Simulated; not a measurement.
**TaRu: which magnetic order is lowest**

Does TaRu prefer parallel or opposed moments?

Main program and level: unnamed code; PBEsol; plane-wave spin-polarised DFT, collinear, default PAW files, self-consistent single point.

## Step 1: Set-up

Symmetry: Pm-3m, No. 221, cubic system. Conventional cell: a = 3.187 Å, b = 3.187 Å, c = 3.187 Å, α = 90.00°, β = 90.00°, γ = 90.00°. Nearest to Ta lie 8 Ru at 2.76 Å. Nearest to Ru lie 8 Ta at 2.76 Å. Farther neighbours are not listed.

Coordinates:

```cif
data_structure
_symmetry_space_group_name_H-M 'Pm-3m'
_symmetry_Int_Tables_number 221
_cell_length_a 3.1870
_cell_length_b 3.1870
_cell_length_c 3.1870
_cell_angle_alpha 90.000
_cell_angle_beta 90.000
_cell_angle_gamma 90.000
_cell_volume 32.37
loop_
_atom_site_label
_atom_site_type_symbol
_atom_site_symmetry_multiplicity
_atom_site_Wyckoff_symbol
_atom_site_fract_x
_atom_site_fract_y
_atom_site_fract_z
_atom_site_occupancy
Ta1 Ta 1 b 0.50000 0.50000 0.50000 1
Ru1 Ru 1 a 0.00000 0.00000 0.00000 1
```

## Step 2: Run 1 (ferro +)

The first start has every moment pointing the same way.

input.yaml

```yaml
crystal:
  lattice:
    - [3.187, 0.0, 0.0]
    - [0.0, 3.187, 0.0]
    - [0.0, 0.0, 3.187]
  atoms:
    - { symbol: Ta, position: [0.5, 0.5, 0.5] }
    - { symbol: Ru, position: [0.0, 0.0, 0.0], spin: 1.5 }
magnetization:
  spin_polarized: true
kpoints:
  mp_grid: { grid: [14, 14, 14] }
hamiltonian:
  xc: pbesol
scf:
  occupations: { method: fermi_dirac, width: 0.15 }
  lower_state_search: "off"
checkpoint:
  write: ground.run
  compress: false
  write_wavefunctions: false
  write_every: 100000
```

On the command line:

```sh
$ dft run input.yaml --threads 2 --pin off --max-ram 5120MiB --backend cpu --events-out ev --progress --plain --runs-dir out
```

Numbers of over 12 decimals in the logs are rounded to 6 here.

The program printed:

```text
Engine: dft, aarch64-unknown-linux-gnu
Pseudopotentials: kind: paw
Pseudopotential: Ta, paw, valence charge 13, recommended cutoff 420 eV (normal), Ta.paw
Pseudopotential: Ru, paw, valence charge 16, recommended cutoff 420 eV (normal), Ru.paw
Functional definition: PBEsol
  exchange = pbesol_x
  correlation = pbesol_c
Crystal: 2 atoms, lattice volume = 32.370 Å³
Basis set: ecut = 420 eV, 619 PW (Γ)
Bands: 20, of which v1, the nominal top of the filled ones, is band 15 counted from 1 (14 counted from 0)
Symmetry: 48 space group operations
Space group: Pm-3m (ITA 221), of the structure as read, at distance tolerance 3.2e-5 Å
Magnetic group: BNS 221.92 (UNI 1594), of the structure as read, at distance tolerance 3.2e-5 Å
k-points: 120 of 2744
Non-local potential: Ta, projectors of the file, l = 0: 3, l = 1: 2, l = 2: 2, l = 3: 1
Non-local potential: Ru, projectors of the file, l = 0: 3, l = 1: 2, l = 2: 2, l = 3: 1
PAW form: soft (Blöchl's): semilocal exchange-correlation on the pseudo side does not see the compensation charge
PAW frozen core: Ta, regenerated for the run's functional, and the local potential with it (the file was generated under x = pbe(κ = 0.804, μ = 0.219515), c = pbe(β = 0.066725))
PAW frozen core: Ru, regenerated for the run's functional, and the local potential with it (the file was generated under x = pbe(κ = 0.804, μ = 0.219515), c = pbe(β = 0.066725))
PAW one-centre angular grid: Ta, 590 points (default); XC on 64 Gauss nodes
PAW one-centre angular grid: Ru, 590 points (default); XC on 64 Gauss nodes
Initial density: superposition of atomic densities (chi_scale 0.1, normalization cell)
Starting moments: Σ|m| = 1.5 μB on 1 of 2 sites
Initial wavefunctions: pseudopotential atomic-orbital guess
Functional: x = pbesol(κ = 0.804, μ = 0.123457), c = pbesol(β = 0.046)
SCF iter   1: F=—  HF=-15624.524446 eV  |F-HF|=—  |Δ(HF+E_count)|=         —  Δρ=1.04e-1 (↑1.04e-1 ↓3.90e-2)  dr2=6.45e0  dr2_m=6.36e-1  M=0.428 μB ∫|m|=0.540 μB  β_m=0.30  ethr=3.10e-3  ⟨swp⟩=5.0  Hψ=19711  notcnv=0
preconditioner: auto → none  [metal: Δε(μ)=0.003 eV  Ē_g=6.396 eV  σ=0.150 eV  W_gap=0.00  n_scr=6 (ndim 8)  ℏωp=23.5 eV  f_vac=0.000  D(μ)=2.10/eV (n_scr^D=26)  sad-step TF]
SCF iter   2: F=—  HF=-15623.731127 eV  |F-HF|=—  |Δ(HF+E_count)|=   7.93e-1  Δρ=4.70e-2 (↑4.70e-2 ↓3.25e-2)  dr2=7.67e-1  dr2_m=2.86e-1  M=0.487 μB ∫|m|=0.551 μB  β_m=0.30  ethr=3.10e-3  ⟨swp⟩=2.4  Hψ=9827  notcnv=0
SCF iter   3: F=—  HF=-15623.567019 eV  |F-HF|=—  |Δ(HF+E_count)|=   1.64e-1  Δρ=3.76e-2 (↑3.76e-2 ↓2.01e-2)  dr2=4.31e-1  dr2_m=1.74e-1  M=0.423 μB ∫|m|=0.489 μB  β_m=0.30  ethr=2.64e-3  ⟨swp⟩=2.5  Hψ=7725  notcnv=0
SCF iter   4: F=—  HF=-15623.516390 eV  |F-HF|=—  |Δ(HF+E_count)|=   5.06e-2  Δρ=2.16e-2 (↑1.63e-2 ↓2.16e-2)  dr2=1.43e-2  dr2_m=1.00e-1  M=0.395 μB ∫|m|=0.447 μB  β_m=0.30  ethr=1.48e-3  ⟨swp⟩=2.1  Hψ=7634  notcnv=0
SCF iter   5: F=—  HF=-15623.537154 eV  |F-HF|=—  |Δ(HF+E_count)|=   2.08e-2  Δρ=1.59e-2 (↑1.59e-2 ↓1.36e-2)  dr2=2.83e-3  dr2_m=6.46e-2  M=0.353 μB ∫|m|=0.400 μB  β_m=0.30  ethr=4.93e-5  ⟨swp⟩=2.2  Hψ=8744  notcnv=0
SCF iter   6: F=—  HF=-15623.546267 eV  |F-HF|=—  |Δ(HF+E_count)|=   9.11e-3  Δρ=1.20e-2 (↑1.17e-2 ↓1.20e-2)  dr2=8.89e-5  dr2_m=4.20e-2  M=0.319 μB ∫|m|=0.361 μB  β_m=0.30  ethr=9.76e-6  ⟨swp⟩=1.8  Hψ=6426  notcnv=0
SCF iter   7: F=—  HF=-15623.552783 eV  |F-HF|=—  |Δ(HF+E_count)|=   6.52e-3  Δρ=9.83e-3 (↑9.83e-3 ↓9.68e-3)  dr2=1.56e-5  dr2_m=2.82e-2  M=0.288 μB ∫|m|=0.326 μB  β_m=0.30  ethr=3.06e-7  ⟨swp⟩=2.0  Hψ=8729  notcnv=0
SCF iter   8: F=—  HF=-15623.557248 eV  |F-HF|=—  |Δ(HF+E_count)|=   4.46e-3  Δρ=8.12e-3 (↑8.08e-3 ↓8.12e-3)  dr2=1.65e-6  dr2_m=1.95e-2  M=0.261 μB ∫|m|=0.295 μB  β_m=0.30  ethr=5.38e-8  ⟨swp⟩=2.9  Hψ=9282  notcnv=0
Mixer restart at iter 8: flushing history
spin-set hold released at iteration 8 (site moments contracting): the magnetisation degrees of freedom join the quasi-Newton model from the next iteration; the mixer history was flushed
SCF iter   9: F=—  HF=-15623.560445 eV  |F-HF|=—  |Δ(HF+E_count)|=   3.20e-3  Δρ=6.83e-3 (↑6.83e-3 ↓6.80e-3)  dr2=7.97e-7  dr2_m=1.38e-2  M=0.236 μB ∫|m|=0.267 μB  β_m=0.42  ethr=5.71e-9  ⟨swp⟩=3.0  Hψ=10662  notcnv=0
[...]
SCF iter  12: F=—  HF=-15623.571534 eV  |F-HF|=—  |Δ(HF+E_count)|=   9.77e-4  Δρ=7.18e-4 (↑6.29e-4 ↓7.18e-4)  dr2=1.64e-5  dr2_m=1.33e-4  M=0.036 μB ∫|m|=0.039 μB  β_m=0.76  ethr=2.75e-9  ⟨swp⟩=4.0  Hψ=14728  notcnv=0
SCF iter  13: F=—  HF=-15623.571768 eV  |F-HF|=—  |Δ(HF+E_count)|=   2.34e-4  Δρ=9.93e-5 (↑8.93e-5 ↓9.93e-5)  dr2=1.15e-7  dr2_m=2.62e-6  M=-0.001 μB ∫|m|=0.005 μB  β_m=0.88  ethr=2.75e-9  ⟨swp⟩=3.3  Hψ=12993  notcnv=0
SCF iter  14: F=—  HF=-15623.571772 eV  |F-HF|=—  |Δ(HF+E_count)|=   4.02e-6  Δρ=3.10e-5 (↑3.10e-5 ↓2.57e-5)  dr2=5.80e-8  dr2_m=2.33e-7  M=0.001 μB ∫|m|=0.001 μB  β_m=0.94  ethr=3.45e-10  ⟨swp⟩=3.1  Hψ=12997  notcnv=0
iter 15 did not close the SCF: its close was put off for a magnetic moment that had not settled (scf_convergence_deferred on its scf_iter line)
SCF iter  15: F=-15623.571772 eV  HF=-15623.571773 eV  |F-HF|=3.91e-8  |Δ(HF+E_count)|=   4.09e-7  Δρ=9.32e-6 (↑5.85e-6 ↓9.32e-6)  dr2=5.43e-8  dr2_m=7.72e-9  M=0.000 μB ∫|m|=0.000 μB  β_m=0.82  ethr=2.00e-10  ⟨swp⟩=3.0  Hψ=12264  notcnv=0
iter 16 did not close the SCF: its close was put off for a magnetic moment that had not settled (scf_convergence_deferred on its scf_iter line)
SCF iter  16: F=-15623.571773 eV  HF=-15623.571773 eV  |F-HF|=1.40e-9  |Δ(HF+E_count)|=   1.01e-8  Δρ=2.69e-6 (↑2.69e-6 ↓2.23e-6)  dr2=7.54e-10  dr2_m=1.64e-9  M=0.000 μB ∫|m|=0.000 μB  β_m=0.91  ethr=1.87e-10  ⟨swp⟩=1.0  Hψ=14339  notcnv=0
iter 17 did not close the SCF: its close was put off for a magnetic moment that had not settled (scf_convergence_deferred on its scf_iter line)
SCF iter  17: F=-15623.571773 eV  HF=-15623.571773 eV  |F-HF|=4.37e-11  |Δ(HF+E_count)|=   2.78e-9  Δρ=3.53e-7 (↑3.48e-7 ↓3.53e-7)  dr2=7.32e-12  dr2_m=3.38e-11  M=0.000 μB ∫|m|=0.000 μB  β_m=0.95  ethr=2.60e-12  ⟨swp⟩=1.0  Hψ=14890  notcnv=0
SCF iter  18: F=-15623.571773 eV  HF=-15623.571773 eV  |F-HF|=0.00e0  |Δ(HF+E_count)|=  7.28e-11  Δρ=3.74e-8 (↑3.70e-8 ↓3.74e-8)  dr2=1.77e-13  dr2_m=3.62e-13  M=-0.000 μB ∫|m|=0.000 μB  ethr=1.00e-12  ⟨swp⟩=1.0  Hψ=10907  notcnv=0
WARN: the starting moments were not kept: the SCF closed with an absolute magnetisation of 1.1e-6 μB, where they sum to 1.5 μB in size (1 site). That is at most 0.1 of that sum. Measured as dr2_m measures the in/out step, that magnetisation stands 2.8e-13 eV from none, at or under the dr2_threshold of 1.0e-7 eV: it is no larger than a step whose dr2_m would equal this threshold. The system may hold no moment; this SC [...]
SCF 1 converged in 18 iterations: F = -15623.571773 eV  dr2 = 1.77e-13
  greatest PAW one-centre occupation: 1.000 electrons in one spin orbital (limit 2), on the Ta atom at site 0 (counted from 0), in its partial waves of l = 0
SCF converged after 18 iterations
Magnetization: -0.0000 μB (14.5000 up, 14.5000 down)
Absolute magnetization: 0.0000 μB (∫|ρ↑−ρ↓|, with the PAW one-centre terms)
Spin contamination: 0.0000 ħ² per cell (⟨S²⟩ above its minimum at these occupations)
Per-site moments (μB) at R_I (Å): [(2.818879599163897e-7, 1.138509), (-5.779430292447993e-7, 1.138509)]
Free energy (F): -15623.571773 eV
Harris-Foulkes:  -15623.571773 eV  (|F-HF|=0.00e0)
Internal energy: -15623.383380 eV  (E = F + TS)
E sigma→0 (E₀):  -15623.477576 eV
Entropy (-TS):   -0.188393 eV (-94.196 meV/atom)
Fermi energy:    20.887430 eV
--- Per-component energies (eV) ---
  E_band       = -191.014783
  E_kinetic    = 878.409779
  E_local      = -1965.046797  (includes V_loc(G=0)·N_el)
  E_nonlocal   = 361.762846
  E_hartree    = 656.485816
  E_xc         = -405.801646
  E_vxc        = -441.608983  (∫ρ·V_xc dr)
  E_paw        = -11671.839087  (= ΣΔE_a)
  E_vpaw       = -337.503191  (= ΣTr[D̂ρ^β])
  E_aug_tail   = -0.000079  (compensation charges beyond the density's cutoff)
  E_ewald      = -3477.821154
  E_core_change = 0.466942  (= ΣΔE_core)
  E_smearing   = -0.188393  (= −TS)
  E_closure    = 0.000000  (closes the sum)
  Σ components = -15623.571773   (vs F -15623.571773, Δ=0.00e0)
```

Wall time 9.4 s (2 threads of Arm Neoverse V1, shared host); peak memory 0.38 GiB.

The site moment vanishes on all atoms.

The run ends non-magnetic by the rule used here (no moment over 0.15 μB; the largest is 0.000).

## Step 3: Start 2: antiferro q=(0,0,1/2) +−

Wavevectors q are in fractions of the reciprocal vectors of the first cell as typed.

Opposed moments come next; the k mesh has the same density, so that energies compare.

This order needs a doubled cell of 4 atoms.

input.yaml, the sections that differ from step 2:

```yaml
crystal:
  lattice:
    - [3.187, 0.0, 0.0]
    - [0.0, 3.187, 0.0]
    - [0.0, 0.0, 6.374]
  atoms:
    - { symbol: Ta, position: [0.5, 0.5, 0.25] }
    - { symbol: Ta, position: [0.5, 0.5, 0.75] }
    - { symbol: Ru, position: [0.0, 0.0, 0.0], spin: 1.5 }
    - { symbol: Ru, position: [0.0, 0.0, 0.5], spin: -1.5 }
kpoints:
  mp_grid: { grid: [14, 14, 7] }
# magnetization, hamiltonian, scf, checkpoint: as in step 2
```

The program printed:

```text
band count auto-derived: 38 (N_el = 58.0; filled up to band 29; 37 by the electrons, moments and atoms)
[...]
Crystal: 4 atoms, lattice volume = 64.741 Å³
Basis set: ecut = 420 eV, 1261 PW (Γ)
Bands: 38, of which v1, the nominal top of the filled ones, is band 29 counted from 1 (28 counted from 0)
Symmetry: 16 space group operations
[...]
k-points: 144 of 1372
[...]
Starting moments: Σ|m| = 3 μB on 2 of 4 sites
Starting magnetic order: antiferromagnet; a translation exchanges its spin sublattices: spin-degenerate at every k-point
[...]
the translation (0, 0, 0.5) carries every atom to within crystal.symmetry.tolerance of an atom of its element with the starting moment reversed, but both spin channels are solved: the dense FFT box has an odd point count along it
SCF iter   1: F=—  HF=-31249.066364 eV  |F-HF|=—  |Δ(HF+E_count)|=         —  Δρ=7.88e-2 (↑7.88e-2 ↓7.88e-2)  dr2=1.32e1  dr2_m=1.22e0  M=0.000 μB ∫|m|=1.135 μB  β_m=0.30  ethr=3.10e-3  ⟨swp⟩=5.2  Hψ=37069  notcnv=0
[...]
spin=Collinear: Kerker preconditioning applied to the charge; magnetization (m = ρ↑ − ρ↓) channel mixes plain (no charge-response kernel on spin).
SCF iter   2: F=—  HF=-31247.445569 eV  |F-HF|=—  |Δ(HF+E_count)|=    1.62e0  Δρ=4.10e-2 (↑4.10e-2 ↓4.10e-2)  dr2=1.53e0  dr2_m=6.05e-1  M=0.000 μB ∫|m|=1.086 μB  β_m=0.30  ethr=3.10e-3  ⟨swp⟩=2.0  Hψ=20525  notcnv=0
[...]
SCF iter  17: F=-31247.143543 eV  HF=-31247.143543 eV  |F-HF|=1.49e-10  |Δ(HF+E_count)|=  1.35e-10  Δρ=2.28e-7 (↑2.28e-7 ↓1.48e-7)  dr2=1.57e-10  dr2_m=5.25e-12  M=-0.000 μB ∫|m|=0.000 μB  ethr=3.14e-12  ⟨swp⟩=1.0  Hψ=24537  notcnv=0
[...]
SCF 1 converged in 17 iterations: F = -31247.143543 eV  dr2 = 1.57e-10
[...]
SCF converged after 17 iterations
Magnetization: -0.0000 μB (29.0000 up, 29.0000 down)
Absolute magnetization: 0.0000 μB (∫|ρ↑−ρ↓|, with the PAW one-centre terms)
[...]
Per-site moments (μB) at R_I (Å): [(2.939530565631862e-9, 1.138509), (2.9395305688388356e-9, 1.138509), (1.8162061708287392e-6, 1.138509), (-1.922904210709107e-6, 1.138509)]
Free energy (F): -31247.143543 eV
[...]
Internal energy: -31246.766758 eV  (E = F + TS)
E sigma→0 (E₀):  -31246.955151 eV
Entropy (-TS):   -0.376785 eV (-94.196 meV/atom)
Fermi energy:    20.887430 eV
[...]
```

Elapsed: 37 s, on 2 threads; peak memory 0.68 GiB.

The site moment vanishes on all atoms.

The run ends non-magnetic by the rule used here (no moment over 0.15 μB; the largest is 0.000).

## Step 4: Outcome

```
lowest state found        : non-magnetic
starts that kept a moment : 0 of 2
```

**Reading.** None of the 2 starts keeps a moment, so these runs find no magnetism at this level; orders in larger cells may still exist. The runs' energies spread over under 0.001 meV an atom.

Caveats: Only free energies at a smearing of 0.15 eV are compared; with states at the Fermi level the differences shift at zero width. Only 1 distinct end states were reached, which is no proof of the ground state: further patterns and wavevectors are not in the ranking. The cell is a database entry; whether it is the phase that this substance takes at low temperature was not checked, so the results belong to this structure alone. The program's own search for lower states was off in the run that this rests on.

[Logs and program files are shortened in this print: banners, set-up blocks, solver, clock and traceback lines can be left out without a mark of their own.]

[Logs are printed without paths, hosts, clocks, repeated set-up lines and the standing remarks that a program may print on its own settings, such as how far it seeks lower states.]

[Hosts, paths, dates, database ids (printed as entryN), source tags and the programs' standing remarks are cut or masked in the printed files.]

[Where a cell is said to come from a database of computed structures, the database is the Materials Project.]
